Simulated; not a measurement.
**NiH2S2 (model structure): what the settings do to the optical spectrum**

How far do the settings move the optical read-outs of NiH2S2 (model structure)? The cell was made here by substitution or stacking, whether or not such a phase is known.

Main program and level: unnamed code; DFT, PBE, plane-wave PAW, default files, scalar-relativistic, independent-particle optical response without local fields.

## Step 1: Set-up

The cell holds 5 atoms: 1 Ni, 2 S and 2 H. Cell: a = 3.817 Å, b = 3.817 Å, c = 34.004 Å, α = 90.0°, β = 90.0°, γ = 120.0°. All O replaced by S in a single layer of NiH2O2. Vacuum lies along c. The height across the vacuum is the one that the program set for its solve, not the one typed.

## Step 2: Relaxation

The structure was built or cut out here, so it is relaxed before any spectrum is computed.

This step: DFT, PBE, plane-wave PAW, default files, scalar-relativistic, relaxation.

The input, input.yaml:

```yaml
crystal:
  lattice:
    - [3.81705585, 0.0, 0.0]
    - [-1.90852792, 3.30566733, 0.0]
    - [0.0, 0.0, 20.1794844]
  atoms:
    - { symbol: Ni, position: [0.33333333, 0.66666667, 0.5], spin: 1.0 }
    - { symbol: S, position: [0.0, 0.0, 0.55999102] }
    - { symbol: S, position: [0.66666667, 0.33333333, 0.44000898] }
    - { symbol: H, position: [0.0, 0.0, 0.62641862] }
    - { symbol: H, position: [0.66666667, 0.33333333, 0.37358138] }
  periodic: [true, true, false]
magnetization:
  spin_polarized: true
kpoints:
  mp_grid: { grid: [8, 8, 1] }
scf:
  occupations: { method: fermi_dirac, width: 0.05 }
hamiltonian:
  xc: pbe
  pseudopotentials: { kind: paw }
output:
  forces: true
  stress: true
relax:
  f_tol: 0.02
  max_steps: 50
  cell: {}
```

Launch:

```bash
$ dft run input.yaml --threads 4 --pin off --max-ram 8192MiB --backend cpu --events-out ev --progress --plain --runs-dir out
```

Numbers of over 12 decimals in the logs are rounded to 6 here.

The log of the run:

```text
[...]
- [-1.843045, 3.192248, 0]
    - [0, 0, 34.004250]
  atoms:
    - { symbol: Ni, position: [0.333333, 0.666667, 0.296720] }
    - { symbol: S, position: [-4.037521512441033e-17, -5.181040772689832e-17, 0.329998] }
    - { symbol: S, position: [0.666667, 0.333333, 0.263442] }
    - { symbol: H, position: [-3.992773538664949e-17, -5.1810407726739725e-17, 0.369969] }
    - { symbol: H, position: [0.666667, 0.333333, 0.223471] }
[key lines of the parts left out:]
SCF converged after 10 iterations
Magnetization: 1.9706 μB (16.9853 up, 15.0147 down)
Free energy (F): -7676.014041 eV
Fermi energy:    -3.307387 eV
P = ½ c Tr σ = -0.0100 N/m
```

The job ended after 32 s (4 threads of AMD EPYC 7R43, shared host; peak memory 0.93 GiB; 93 s of CPU time).

With the open boundary the program solves in a cell lengthened to 34.0 Å along the normal; volumes below are of that cell.

Step by step:

```tsv
step	energy less that of the first step (eV)	largest force component (eV/Å)	volume (Å³)
1	0.0000	1.2442	429.06
2	-0.0873	0.2590	427.90
3	-0.1449	0.1118	416.41
4	-0.1654	0.0401	403.00
5	-0.1670	0.0268	400.09
6	-0.1670	0.0031	400.13
7*	-0.1647	0.0042	400.13
```

Relaxation steps marked * repeat the geometry before them on a plane-wave basis chosen anew for their cell, so energy and pressure can jump there.

Forces are held to the 12 operations that the run works with; a distortion that breaks them can't arise in this run.

```tsv
cell as run	before	after	change
a (Å)	3.817	3.686	-3.4 %
b (Å)	3.817	3.686	-3.4 %
```

The atoms that moved most (Å, along periodic axes as changes of fractional coordinates times the final cell, across vacuum about the mean position):

```tsv
atom	dx	dy	dz	length
S3	0.000	0.000	0.079	0.079
S2	0.000	0.000	-0.079	0.079
H4	0.000	0.000	-0.060	0.060
H5	0.000	0.000	0.060	0.060
```

Final coordinates:

```cif
data_structure
_symmetry_space_group_name_H-M 'P 1'
_symmetry_Int_Tables_number 1
_cell_length_a 3.6861
_cell_length_b 3.6861
_cell_length_c 34.0043
_cell_angle_alpha 90.000
_cell_angle_beta 90.000
_cell_angle_gamma 120.000
_cell_volume 400.13
loop_
_atom_site_label
_atom_site_type_symbol
_atom_site_fract_x
_atom_site_fract_y
_atom_site_fract_z
_atom_site_occupancy
Ni1 Ni 0.33333 0.66667 0.29672 1
S2 S 0.00000 0.00000 0.33000 1
S3 S 0.66667 0.33333 0.26344 1
H4 H 0.00000 0.00000 0.36997 1
H5 H 0.66667 0.33333 0.22347 1
```

The relaxation ends with a largest force component of 0.0042 eV/Å.

## Step 3: Spectrum

With the density converged, the vertical transitions are summed over the zone.

This step: DFT, PBE, plane-wave PAW, default files, scalar-relativistic, independent-particle optical response without local fields.

The input, input.yaml:

```yaml
crystal:
  lattice:
    - [3.6860908642, -2.8e-09, 0.0]
    - [-1.8430454297, 3.1922483305, 0.0]
    - [0.0, 0.0, 19.98]
  atoms:
    - { symbol: Ni, position: [0.3333333333, 0.6666666667, 0.5], spin: 1.0 }
    - { symbol: S, position: [0.0, 0.0, 0.5566356914] }
    - { symbol: S, position: [0.6666666667, 0.3333333333, 0.4433643086] }
    - { symbol: H, position: [0.0, 0.0, 0.6246639912] }
    - { symbol: H, position: [0.6666666667, 0.3333333333, 0.3753360088] }
magnetization:
  spin_polarized: true
kpoints:
  mp_grid: { grid: [8, 8, 1] }
scf:
  occupations: { method: gaussian, width: 0.02 }
hamiltonian:
  xc: pbe
  pseudopotentials: { kind: paw }
output:
  optics:
    e_range: [0, 15]
    de: 0.05
    sigma: 0.1
    nscf_kmesh: { grid: [12, 12, 1] }
    bands: { spectra_wanted_up_to: 15 }
```

The log of the run:

```text
[...]
Crystal: 5 atoms, lattice volume = 235.103 Å³
Basis set: ecut = 420 eV, 4603 PW (Γ)
Bands: 22, of which v1, the nominal top of the filled ones, is band 16 counted from 1 (15 counted from 0)
[...]
k-points: 10 of 64
[...]
SCF 1 converged in 15 iterations: F = -7676.012757 eV  dr2 = 2.51e-14
[...]
SCF converged after 15 iterations
Magnetization: 2.0000 μB (17.0000 up, 15.0000 down)
[...]
Free energy (F): -7676.012757 eV
[...]
Fermi energy:    -0.517871 eV
[...]
(head of the table of spectra)
# eps_inf(xx yy zz) = 2.946342 2.946342 2.425330
# eps_inf_bands = all
# eps_inf_summed_bands(xx yy zz) = 2.926426 2.926426 2.406651
# eps_inf_completed(xx yy zz) = 2.946342 2.946342 2.425330
# k_sum = mesh_cells
# eps2_relative_error = 0.0009
# eps_inf_relative_error = 0.0038
# f_sum_n_eff(xx yy zz) = 15.663020 15.663020 16.085088 of n_electrons = 32.000000
# f_sum_n_eff_momentum_only(xx yy zz) = 17.380938 17.380938 17.941520
# n_bands = 70
# n_bands_set_by = photon_energy
# valid_up_to_ev = 19.839628
# evaluated_top_ev = 127.850000
# all_electron_strengths = true
# band_completion = completed
# lanczos_steps = 9
# wanted_up_to_ev = 15.000000
# change_inside_cells = 0.0002 (estimated)
```

Wall time 36 s (4 threads); peak memory 1.4 GiB; 2.3 min of CPU time.

Numbers from this step:

- magnetization: 2 μB
- absolute magnetization: 2.076 μB
- site moments: 1.325, 0.06069, 0.06069, 0.006045, 0.006045 μB
- static polarisability along x: 3.095 Å
- onset (0.5 % absorbance, or the direct gap if higher): 1.498 eV
- strongest absorbance peak: 6.921 eV
- peak absorbance: 15.38 %
- least direct gap on the mesh: 1.498 eV
- bands summed: 70
- spectra valid up to: 19.84 eV
- program's estimate of the k-sum error in Im epsilon: 0.09 %
- electrons in the f-sum: 15.66

The absorbance of the free sheet, E ∥ x or y has structure finer than the step of the table below, so its rows give means over 0.5 eV, whole bins alone (the curve runs from 0 to 15 eV). Peaks (eV: height): 2.25: 4.12, 3.20: 10.8, 6.90: 15.3, 9.45: 11.9, 10.65: 12.3, 14.10: 8.19.

Absorbance of the free sheet, E ∥ x or y against photon energy; means over each step:

```tsv
photon energy (eV)	absorbance of the free sheet, E ∥ x or y (%)
1.0	2.5e-5
1.5	1.21
2.0	2.56
2.5	2.86
3.0	5.57
3.5	7.09
4.0	5.15
4.5	4.15
5.0	1.93
5.5	3.12
6.0	5.88
6.5	11.2
7.0	14.6
7.5	12.3
8.0	11.5
8.5	8.90
9.0	8.23
9.5	10.9
10.0	10.0
10.5	11.3
11.0	10.0
11.5	8.54
12.0	7.13
12.5	7.31
13.0	7.53
13.5	7.33
14.0	7.71
14.5	7.38
```

## Step 4: Settings drawn wide

The geometry of step 3 again, with the dispersion term changed.

A run with unusual but legal settings.

Edit input.yaml of step 3 so:

```diff
@@ -20,2 +20,3 @@
   pseudopotentials: { kind: paw }
+  dispersion: d3bj
 output:
```

At fixed geometry an added dispersion term changes energy, forces and stress only.

The log of the run:

```text
[...]
Crystal: 5 atoms, lattice volume = 235.103 Å³
Basis set: ecut = 420 eV, 4603 PW (Γ)
Bands: 22, of which v1, the nominal top of the filled ones, is band 16 counted from 1 (15 counted from 0)
[...]
k-points: 10 of 64
[...]
SCF 1 converged in 15 iterations: F = -7676.724958 eV  dr2 = 2.51e-14
[...]
SCF converged after 15 iterations
Magnetization: 2.0000 μB (17.0000 up, 15.0000 down)
[...]
Free energy (F): -7676.724958 eV
[...]
Fermi energy:    -0.517871 eV
[...]
(head of the table of spectra)
# eps_inf(xx yy zz) = 2.946342 2.946342 2.425330
# eps_inf_bands = all
# eps_inf_summed_bands(xx yy zz) = 2.926426 2.926426 2.406651
# eps_inf_completed(xx yy zz) = 2.946342 2.946342 2.425330
# k_sum = mesh_cells
# eps2_relative_error = 0.0009
# eps_inf_relative_error = 0.0038
# f_sum_n_eff(xx yy zz) = 15.663020 15.663020 16.085088 of n_electrons = 32.000000
# f_sum_n_eff_momentum_only(xx yy zz) = 17.380938 17.380938 17.941520
# n_bands = 70
# n_bands_set_by = photon_energy
# valid_up_to_ev = 19.839628
# evaluated_top_ev = 127.850000
# all_electron_strengths = true
# band_completion = completed
# lanczos_steps = 9
# wanted_up_to_ev = 15.000000
# change_inside_cells = 0.0002 (estimated)
```

Elapsed: 38 s, on 4 threads; peak memory 1.4 GiB.

The absorbance of the free sheet has structure finer than the step of the table below, so its rows give means over 0.5 eV, whole bins alone (the curve runs from 0 to 15 eV). Peaks (eV: height): base run 2.25: 4.12, 3.20: 10.8, 6.90: 15.3, 9.45: 11.9, 10.65: 12.3, 14.10: 8.19; settings drawn wide 2.25: 4.12, 3.20: 10.8, 6.90: 15.3, 9.45: 11.9, 10.65: 12.3, 14.10: 8.19.

The runs together. Table of absorbance of the free sheet by photon energy; means over each step:

```tsv
photon energy (eV)	base run (%)	settings drawn wide (%)
1.0	2.5e-5	2.5e-5
1.5	1.21	1.21
2.0	2.56	2.56
2.5	2.86	2.86
3.0	5.57	5.57
3.5	7.09	7.09
4.0	5.15	5.15
4.5	4.15	4.15
5.0	1.93	1.93
5.5	3.12	3.12
6.0	5.88	5.88
6.5	11.2	11.2
7.0	14.6	14.6
7.5	12.3	12.3
8.0	11.5	11.5
8.5	8.90	8.90
9.0	8.23	8.23
9.5	10.9	10.9
10.0	10.0	10.0
10.5	11.3	11.3
11.0	10.0	10.0
11.5	8.54	8.54
12.0	7.13	7.13
12.5	7.31	7.31
13.0	7.53	7.53
13.5	7.33	7.33
14.0	7.71	7.71
14.5	7.38	7.38
```

The static polarisability stays at 3.09 Å, the least direct gap stays at 1.50 eV, the onset stays at 1.50 eV and the strongest peak stays at 6.92 eV, at about the same cost.

## Step 5: Cutoff, 300 eV

The geometry of step 3 again, with the cutoff changed.

A check of the basis size.

Edit input.yaml of step 4 so:

```diff
@@ -20,3 +20,4 @@
   pseudopotentials: { kind: paw }
-  dispersion: d3bj
+basis:
+  ecutwfc: 300
 output:
```

A lower cutoff is cheaper; the question is how far the property drifts.

The log of the run:

```text
Warning: basis.ecutwfc = 300 eV is below the records' recommended 420 eV, and the density's cutoff is lower with it unless basis.ecutrho_ratio is high enough to keep the records' density cutoff: compare with a run at a higher cutoff
[...]
Crystal: 5 atoms, lattice volume = 235.103 Å³
Basis set: ecut = 300 eV, 2769 PW (Γ)
Bands: 22, of which v1, the nominal top of the filled ones, is band 16 counted from 1 (15 counted from 0)
[...]
k-points: 10 of 64
[...]
SCF 1 converged in 14 iterations: F = -7675.682613 eV  dr2 = 7.61e-13
[...]
SCF converged after 14 iterations
Magnetization: 2.0000 μB (17.0000 up, 15.0000 down)
[...]
Free energy (F): -7675.682613 eV
[...]
Fermi energy:    -0.542014 eV
[...]
(head of the table of spectra)
# eps_inf(xx yy zz) = 2.951500 2.951500 2.422102
# eps_inf_bands = all
# eps_inf_summed_bands(xx yy zz) = 2.931813 2.931813 2.403659
# eps_inf_completed(xx yy zz) = 2.951500 2.951500 2.422102
# k_sum = mesh_cells
# eps2_relative_error = 0.0009
# eps_inf_relative_error = 0.0038
# f_sum_n_eff(xx yy zz) = 15.607820 15.607820 16.030852 of n_electrons = 32.000000
# f_sum_n_eff_momentum_only(xx yy zz) = 17.318866 17.318866 17.888216
# n_bands = 70
# n_bands_set_by = photon_energy
# valid_up_to_ev = 19.823396
# evaluated_top_ev = 127.900000
# all_electron_strengths = true
# band_completion = completed
# lanczos_steps = 7
# wanted_up_to_ev = 15.000000
# change_inside_cells = 0.0002 (estimated)
```

The job ended after 26 s (4 threads; peak memory 1.2 GiB; 97 s of CPU time).

Read-outs, printed or worked out from the files:

```
absolute magnetization                                : 2.111 μB
site moments                                          : 1.321, 0.06083, 0.06083, 0.006011, 0.006011 μB
static polarisability along x                         : 3.103 Å
onset (0.5 % absorbance, or the direct gap if higher) : 1.483 eV
strongest absorbance peak                             : 6.947 eV
peak absorbance                                       : 15.47 %
least direct gap on the mesh                          : 1.483 eV
spectra valid up to                                   : 19.82 eV
electrons in the f-sum                                : 15.61
```

The absorbance of the free sheet has structure finer than the step of the table below, so its rows give means over 0.5 eV, whole bins alone (the curve runs from 0 to 15 eV). Peaks (eV: height): base run 2.25: 4.12, 3.20: 10.8, 6.90: 15.3, 9.45: 11.9, 10.65: 12.3, 14.10: 8.19; cutoff, 300 eV 2.25: 4.20, 3.15: 10.4, 6.95: 15.5, 9.45: 11.7, 10.65: 12.2, 14.15: 8.19.

The runs together. Absorbance of the free sheet against photon energy; means over each step:

```tsv
photon energy (eV)	base run (%)	cutoff, 300 eV (%)
1.0	2.5e-5	5.5e-5
1.5	1.21	1.31
2.0	2.56	2.65
2.5	2.86	2.81
3.0	5.57	5.85
3.5	7.09	6.81
4.0	5.15	5.09
4.5	4.15	3.94
5.0	1.93	1.86
5.5	3.12	2.86
6.0	5.88	5.68
6.5	11.2	10.9
7.0	14.6	14.6
7.5	12.3	12.4
8.0	11.5	11.6
8.5	8.90	8.85
9.0	8.23	8.16
9.5	10.9	10.9
10.0	10.0	10.00
10.5	11.3	11.2
11.0	10.0	10.1
11.5	8.54	8.52
12.0	7.13	7.15
12.5	7.31	7.28
13.0	7.53	7.51
13.5	7.33	7.33
14.0	7.71	7.71
14.5	7.38	7.41
```

The static polarisability goes from 3.09 to 3.10 Å, the least direct gap goes from 1.50 to 1.48 eV, the onset goes from 1.50 to 1.48 eV and the strongest peak goes from 6.92 to 6.95 eV, in 71 % of the base run's time.

## Step 6: Runs side by side

Times are for 4 threads of AMD EPYC 7R43, shared host. Results by setting:

```tsv
no.	run	onset (0.5 % absorbance, or the direct gap if higher) (eV)	static polarisability along x (Å)	strongest absorbance peak (eV)	time	memory (GiB)
1	spectrum	1.498	3.095	6.921	36 s	1.4
2	settings drawn wide	1.498	3.095	6.921	38 s	1.4
3	cutoff, 300 eV	1.483	3.103	6.947	26 s	1.2
```

## Step 7: What came out

```yaml
static_polarisability_along_x: 3.09 Å
onset_0p5_absorbance_or_the_direct_gap_if_higher: 1.50 eV
strongest_absorbance_peak: 6.92 eV
peak_absorbance: 15.4 %
```

In words: The static polarisability changes by under 1 % in “cutoff, 300 eV” and “settings drawn wide”. Lines 0.1 eV wide carry a tail of absorption under the direct gap, past the threshold already at 1.45 eV. Excitons and phonon-assisted transitions are missing, and so are local fields; PBE gaps are as a rule too small, which pulls the onset down and the polarisability up. In the base run ε includes the program's bounded estimate of what the bands above those summed add. The magnetic state comes from one start and need not be the lowest. In the base run the cell is 20.0 Å high, and the in-plane polarisability is (ε − 1) times that height over 4π; a run in another cell uses its own height.

[Logs are printed without paths, hosts, clocks, repeated set-up lines and the standing remarks that a program may print on its own settings, such as how far it seeks lower states.]

[Hosts, paths, dates, database ids (printed as entryN), source tags and the programs' standing remarks are cut or masked in the printed files.]
